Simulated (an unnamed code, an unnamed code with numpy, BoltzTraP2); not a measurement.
# Strain and the band edges of GeI2, part 2 of 2

Wanted: volume and shear deformation potentials of GeI2, with elastic constants from the same runs. The cell was relaxed beforehand at this level; its volume lies 5.0 % over that of the starting entry.

unnamed code; DFT PBEsol, scalar-relativistic, plane waves, PAW.

So far. Step 5 (Strained cell: uniform, -0.5 %): The pressure is 0.23 GPa.

The database entry behind the starting cell has ideal inner coordinates that were not refined, so it need not match the best structure at ambient conditions.

## Step 8: Strained cell: along z, +0.5 %

A stretch along z gives the potentials and stresses for that axis.

The cell differs from the one that the last finished run ended in (a 4.174 → 4.195 Å, c 6.908 → 6.942 Å; other edges change by under 0.2 %).

Contents of input.yaml:

```yaml
crystal:
  lattice:
    - [4.1952123203, 0.0, 0.0]
    - [-2.0976061602, 3.6331604437, 0.0]
    - [0.0, 0.0, 6.9421438026]
  atoms:
    - { symbol: Ge, position: [0.0, 0.0, 0.0] }
    - { symbol: I, position: [0.3333333333, 0.6666666667, 0.2506478614] }
    - { symbol: I, position: [0.6666666667, 0.3333333333, 0.7493521386] }
kpoints:
  mp_grid: { grid: [6, 6, 4] }
hamiltonian:
  xc: pbesol
scf:
  occupations: { method: gaussian, width: 0.01 }
  n_extra_bands: 6
output:
  forces: true
  stress: true
  eigenvalues: true
  eigenstates:
    kpoints:
      - [0.0, 0.0, 0.5]
      - [0.5, 0.5, 0.0]
      - [0.0, 0.5, 0.0]
      - [0.5, 0.0, 0.0]
      - [-0.148342645, 0.148342645, 0.303428666]
      - [0.0, -0.148342645, 0.303428666]
      - [-0.148342645, 0.0, -0.303428666]
  write_potential: true
  volumetric_format: npy
relax:
  adjacent_minimum: "off"
  f_tol: 0.002
  max_steps: 30
```

Launch:

```
> dft run input.yaml --threads 2 --pin off --max-ram 5120MiB --backend cpu --events-out ev --progress --plain --runs-dir out
```

Numbers of over 12 decimals in the logs are rounded to 6 here.

Log:

```text
[...]
Crystal: 3 atoms, lattice volume = 105.811 Å³
Basis set: ecut = 420 eV, 2033 PW (Γ), exchange–correlation on 60×60×96 points (8 copies of the dense FFT grid, shifted against one another)
Bands: 30, of which v1, the nominal top of the filled ones, is band 24 counted from 1 (23 counted from 0)
Symmetry: 12 space group operations
[...]
k-point 23: bands = [... 20 lower, 2.2825, 4.5108, 4.5108, 5.6014, 8.7544, 8.7544, 9.4353, 12.8826, ... 2 higher]
--- Relaxed structure (4 steps of the walk, 4 accepted, 0 SCFs on fresh bases) ---
  F+E_penalty+E_count = -19119.07650142 eV   max|allowed force component| = 9.671e-5 eV/Å
  atoms:
    - { symbol: Ge, position: [0, 0, 0] }
    - { symbol: I, position: [0.333333, 0.666667, 0.249727] }
    - { symbol: I, position: [0.666667, 0.333333, 0.750273] }
[key lines of the parts left out:]
SCF converged after 3 iterations
Free energy (F): -19119.076501 eV
Fermi energy:    6.710455 eV
P = ⅓ Tr σ = -0.0341 GPa (-0.341 kbar)
```

It took 8.8 s on 2 threads of Arm Neoverse V2, shared host; peak memory 0.4 GiB; 17 s of CPU time.

From the run's Fermi level; bands 1 to 24 are filled. Levels at the listed points:

```csv
k1,k2,k3,band 22 (eV),band 23 (eV),band 24 (eV),band 25 (eV),band 26 (eV),band 27 (eV)
0,0,0.5,-1.894,-1.894,-1.006,0.9208,1.583,1.583
0.5,0.5,0,-2.953,-2.039,-1.648,1.534,2.326,3.481
0,0.5,0,-2.953,-2.039,-1.648,1.534,2.326,3.481
0.5,0,0,-2.953,-2.039,-1.648,1.534,2.326,3.481
-0.1483,0.1483,0.3034,-2.277,-1.831,-0.9169,1.328,1.847,2.179
0,-0.1483,0.3034,-2.277,-1.831,-0.9169,1.328,1.847,2.179
-0.1483,0,-0.3034,-2.277,-1.831,-0.9169,1.328,1.847,2.179
```

## Step 9: Strained cell: along z, -0.5 %

The opposite sign, so that central differences cancel the even orders.

The cell differs from the one that the last finished run ended in (c 6.942 → 6.873 Å).

Changes to input.yaml since step 8:

```diff
@@ -4,3 +4,3 @@
     - [-2.0976061602, 3.6331604437, 0.0]
-    - [0.0, 0.0, 6.9421438026]
+    - [0.0, 0.0, 6.8730677449]
   atoms:
```

Log:

```text
[...]
Crystal: 3 atoms, lattice volume = 104.758 Å³
Basis set: ecut = 420 eV, 1997 PW (Γ), exchange–correlation on 60×60×96 points (8 copies of the dense FFT grid, shifted against one another)
Bands: 30, of which v1, the nominal top of the filled ones, is band 24 counted from 1 (23 counted from 0)
Symmetry: 12 space group operations
[...]
k-point 23: bands = [... 20 lower, 2.3791, 4.6595, 4.6595, 5.7464, 8.8577, 8.8577, 9.5371, 13.0029, ... 2 higher]
--- Relaxed structure (4 steps of the walk, 4 accepted, 0 SCFs on fresh bases) ---
  F+E_penalty+E_count = -19119.07662203 eV   max|allowed force component| = 1.993e-4 eV/Å
  atoms:
    - { symbol: Ge, position: [0, 0, 0.0] }
    - { symbol: I, position: [0.333333, 0.666667, 0.251910] }
    - { symbol: I, position: [0.666667, 0.333333, 0.748090] }
[key lines of the parts left out:]
SCF converged after 3 iterations
Free energy (F): -19119.076622 eV
Fermi energy:    6.831061 eV
P = ⅓ Tr σ = 0.0389 GPa (0.389 kbar)
```

It took 8.8 s on 2 threads; peak memory 0.4 GiB; 17 s of CPU time.

From the run's Fermi level; bands 1 to 24 are filled. Levels at the listed points:

```csv
k1,k2,k3,band 22 (eV),band 23 (eV),band 24 (eV),band 25 (eV),band 26 (eV),band 27 (eV)
0,0,0.5,-1.898,-1.898,-0.9765,0.912,1.569,1.569
0.5,0.5,0,-2.993,-2.033,-1.62,1.521,2.306,3.53
0,0.5,0,-2.993,-2.033,-1.62,1.521,2.306,3.53
0.5,0,0,-2.993,-2.033,-1.62,1.521,2.306,3.53
-0.1483,0.1483,0.3034,-2.262,-1.835,-0.9103,1.323,1.834,2.184
0,-0.1483,0.3034,-2.262,-1.835,-0.9103,1.323,1.834,2.184
-0.1483,0,-0.3034,-2.262,-1.835,-0.9103,1.323,1.834,2.184
```

## Step 10: Deformation potentials

Levels of different cells share no zero. Differences between bands need none; single edges are taken against the potential at the nuclei and a deep semicore band.

This step: DFT PBEsol, scalar-relativistic, plane waves, PAW (unnamed code with numpy post-processing).

This step gave:

```yaml
modulus_for_uniform_scaling_voigt: 14.7 GPa
conduction_volume_potential: -3.73 eV, from the deepest semicore band
valence_volume_potential: -3.804 eV, from the deepest semicore band
longitudinal_constants: 40.6, 40.6, 12.7 GPa, along x, y and z of the run's Cartesian frame, ions relaxed
effective_acoustic_potentials: 4.02, 3.76 eV, electrons and holes, as the scattering model takes them: the volume part, with a shear part where a uniaxial potential or b and d were obtained; below cubic symmetry the r.m.s. over the strain directions that were run, each counted once
bulk_modulus: 10.4 GPa
volume_deformation_potential_of_the_gap: 0.074 eV, dE_gap/dlnV
pressure_coefficient_of_the_gap: -89.3 meV/GPa
```

Central differences at +-0.005; hydro per unit volume strain; mean over a degenerate set; potential at the nuclei: smooth potential under a Gaussian of 0.2 Å, mean over atoms; neither reference gives absolute potentials. Deformation, by row:

```csv
strain,band,point,kx (Å⁻¹),ky (Å⁻¹),kz (Å⁻¹),"dE/d(strain), from the electrostatic potential at the nuclei (eV)",the same from the deepest semicore band (eV),lowest branch less the mean (eV),highest branch less the mean (eV)
hydro,conduction,A,0,0,-0.455,-3.146,-3.73,-,-
hydro,conduction,M,-0.749,0.432,0,-0.299,-0.883,-,-
hydro,valence,"(0,0.15,-0.3)",-0.222,0.128,0.276,-3.22,-3.804,-,-
xx,conduction,A,0,0,-0.455,-4.923,-5.677,-,-
xx,conduction,M,-0.749,0.432,0,1.487,0.733,-,-
xx,conduction,M,0,-0.865,0,-5.544,-6.299,-,-
xx,valence,"(0,0.15,-0.3)",-0.222,0.128,0.276,-3.452,-4.206,-,-
xx,valence,"(0,0.15,-0.3)",0,-0.257,0.276,-5.861,-6.616,-,-
zz,conduction,A,0,0,-0.455,0.375,0.159,-,-
zz,conduction,M,-0.749,0.432,0,0.809,0.593,-,-
zz,valence,"(0,0.15,-0.3)",-0.222,0.128,0.276,-1.177,-1.393,-,-
```

One per cent more volume, by uniform scaling, moves the gap of 1.83 eV by +1 meV.

## Step 11: Summary of results

```yaml
modulus_for_uniform_scaling_voigt: 14.7 GPa
conduction_volume_potential: -3.73 eV, from the deepest semicore band
valence_volume_potential: -3.804 eV, from the deepest semicore band
longitudinal_constants: 40.6, 40.6, 12.7 GPa, along x, y and z of the run's Cartesian frame, ions relaxed
effective_acoustic_potentials: 4.02, 3.76 eV, electrons and holes, as the scattering model takes them: the volume part, with a shear part where a uniaxial potential or b and d were obtained; below cubic symmetry the r.m.s. over the strain directions that were run, each counted once
bulk_modulus: 10.4 GPa
volume_deformation_potential_of_the_gap: 0.074 eV, dE_gap/dlnV
pressure_coefficient_of_the_gap: -89.3 meV/GPa
```

In words: The gap changes by 0.07 eV per unit of uniform volume strain, and by -89 meV per GPa of hydrostatic pressure. The gap hardly moves with uniform scaling of the cell. Pressure strains the axes unevenly, the soft one most, so the pressure coefficient follows from the strain along each axis and is not the volume potential over the bulk modulus. Differences between bands need no reference. Shifts of a single edge depend on the reference, and neither one used here is absolute. Spin–orbit coupling is left out, which can shift and split bands of the heavier elements. If the crystal is layered, the relaxed spacing and all that follows from it lack the dispersion forces that bind the layers. Below cubic symmetry pressure strains the axes unequally, so the pressure coefficient is built from the potentials along the axes and differs from −a/B.

[Launcher and loader lines and one remark on files are left out of these logs.]

[Logs are printed without paths, hosts, clocks, repeated set-up lines and the standing remarks that a program may print on its own settings, such as how far it seeks lower states.]

[Hosts, paths, dates, database ids (printed as entryN), source tags and the programs' standing remarks are cut or masked in the printed files.]
